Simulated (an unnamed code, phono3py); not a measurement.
# Calculated records

```
Scattering channels in GaN (P6_3mc), one at a time
1.0
     3.15181    0.00000    0.00000
    -1.57590    2.72955    0.00000
     0.00000    0.00000    5.13841
Ga N
2 2
Direct
  0.33333 0.66667 0.99930
  0.66667 0.33333 0.49930
  0.33333 0.66667 0.37570
  0.66667 0.33333 0.87570
# method: DFT LDA, scalar-relativistic, plane waves, PAW; phono3py on the unnamed code's force constants (and 1 further level or step)
# program: the unnamed code and phono3py 4.10.0
# settings of one run: third order supercell 3×3×2, 3×3×2 supercell, pair cutoff 3.848 Å, dipole term on, q-mesh of the transport sums 19×19×9, isotopes natural, solver RTA, delta function tetrahedron
# notes: The database entry behind the starting cell differs from later determinations by our own check (about 0.3 % short, ideal inner coordinate). The last step of the mesh series (21x21x11 to 27x27x15) moves κ at 300 K by +1.3 %, while the coarsest mesh gives 77 % of the densest value. A measured thermal conductivity near room temperature is 210 W/m/K (arXiv:1611.05714); the calculated 255 W/m/K differs by +22 %. Four-phonon, defect and boundary scattering, which are left out, would lower the calculated value; thermal expansion is left out too.
# κ at 300 K, RTA, natural isotopes, mesh 19×19×9: 242 W/m/K
# κ at 300 K, RTA, pure, mesh 19×19×9: 380 W/m/K
# κ at 300 K, with coherences, mesh 19×19×9: 242 W/m/K
# κ at 300 K, no dipole term, mesh 19×19×9: 248 W/m/K
```

Measured cost of this study's runs, whether or not they are used above (LDA, GaN, 4 atoms in the unit cell, supercell 3×3×2, third-order supercell 3×3×2), on shared hosts:

| program | run | k-mesh | cutoff | dense mesh | hardware | runs | wall time |
| --- | --- | --- | --- | --- | --- | --- | --- |
| phono3py | three-phonon scattering from given force constants | – | – | 19×19×9 | 8 threads of Arm Neoverse V1 | 9 | 39 to 49 s each |
| phono3py | three-phonon scattering from given force constants (altered settings) | – | – | 5×5×3 | 8 threads of Arm Neoverse V1 | 1 | 0.63 s |
| phono3py | three-phonon scattering from given force constants (altered settings) | – | – | 7×7×5 | 8 threads of Arm Neoverse V1 | 1 | 0.95 s |
| phono3py | three-phonon scattering from given force constants (altered settings) | – | – | 11×11×7 | 8 threads of Arm Neoverse V1 | 1 | 3.9 s |
| phono3py | three-phonon scattering from given force constants | – | – | 15×15×9 | 8 threads of Arm Neoverse V1 | 1 | 18 s |
| phono3py | three-phonon scattering from given force constants | – | – | 21×21×11 | 8 threads of Arm Neoverse V1 | 1 | 93 s |
| phono3py | three-phonon scattering from given force constants | – | – | 27×27×15 | 8 threads of Arm Neoverse V1 | 2 | 0.91 s to 7.6 min each |
| phono3py | three-phonon scattering from given force constants (altered settings) | – | – | 19×19×9 | 8 threads of Arm Neoverse V1 | 1 | 47 s |
| phono3py | three-phonon scattering from given force constants (altered settings) | – | – | – | 8 threads of Arm Neoverse V1 | 1 | 4 s |
| unnamed code | finite-displacement phonons and thermal conductivity | 9×9×4 | 420 eV | 19×19×9 | 1 × NVIDIA GB200 with 18 threads of Arm Neoverse V2 | 1 | 9.4 min |

Each time is that of one step. Some steps read the files of earlier runs, which need not all be listed here.

[Logs are printed without paths, hosts, clocks, repeated set-up lines and the standing remarks that a program may print on its own settings, such as how far it seeks lower states.]

[Hosts, paths, dates, database ids (printed as entryN), source tags and the programs' standing remarks are cut or masked in the printed files.]

[A step with changed settings may run another functional than the one named; its input shows which.]
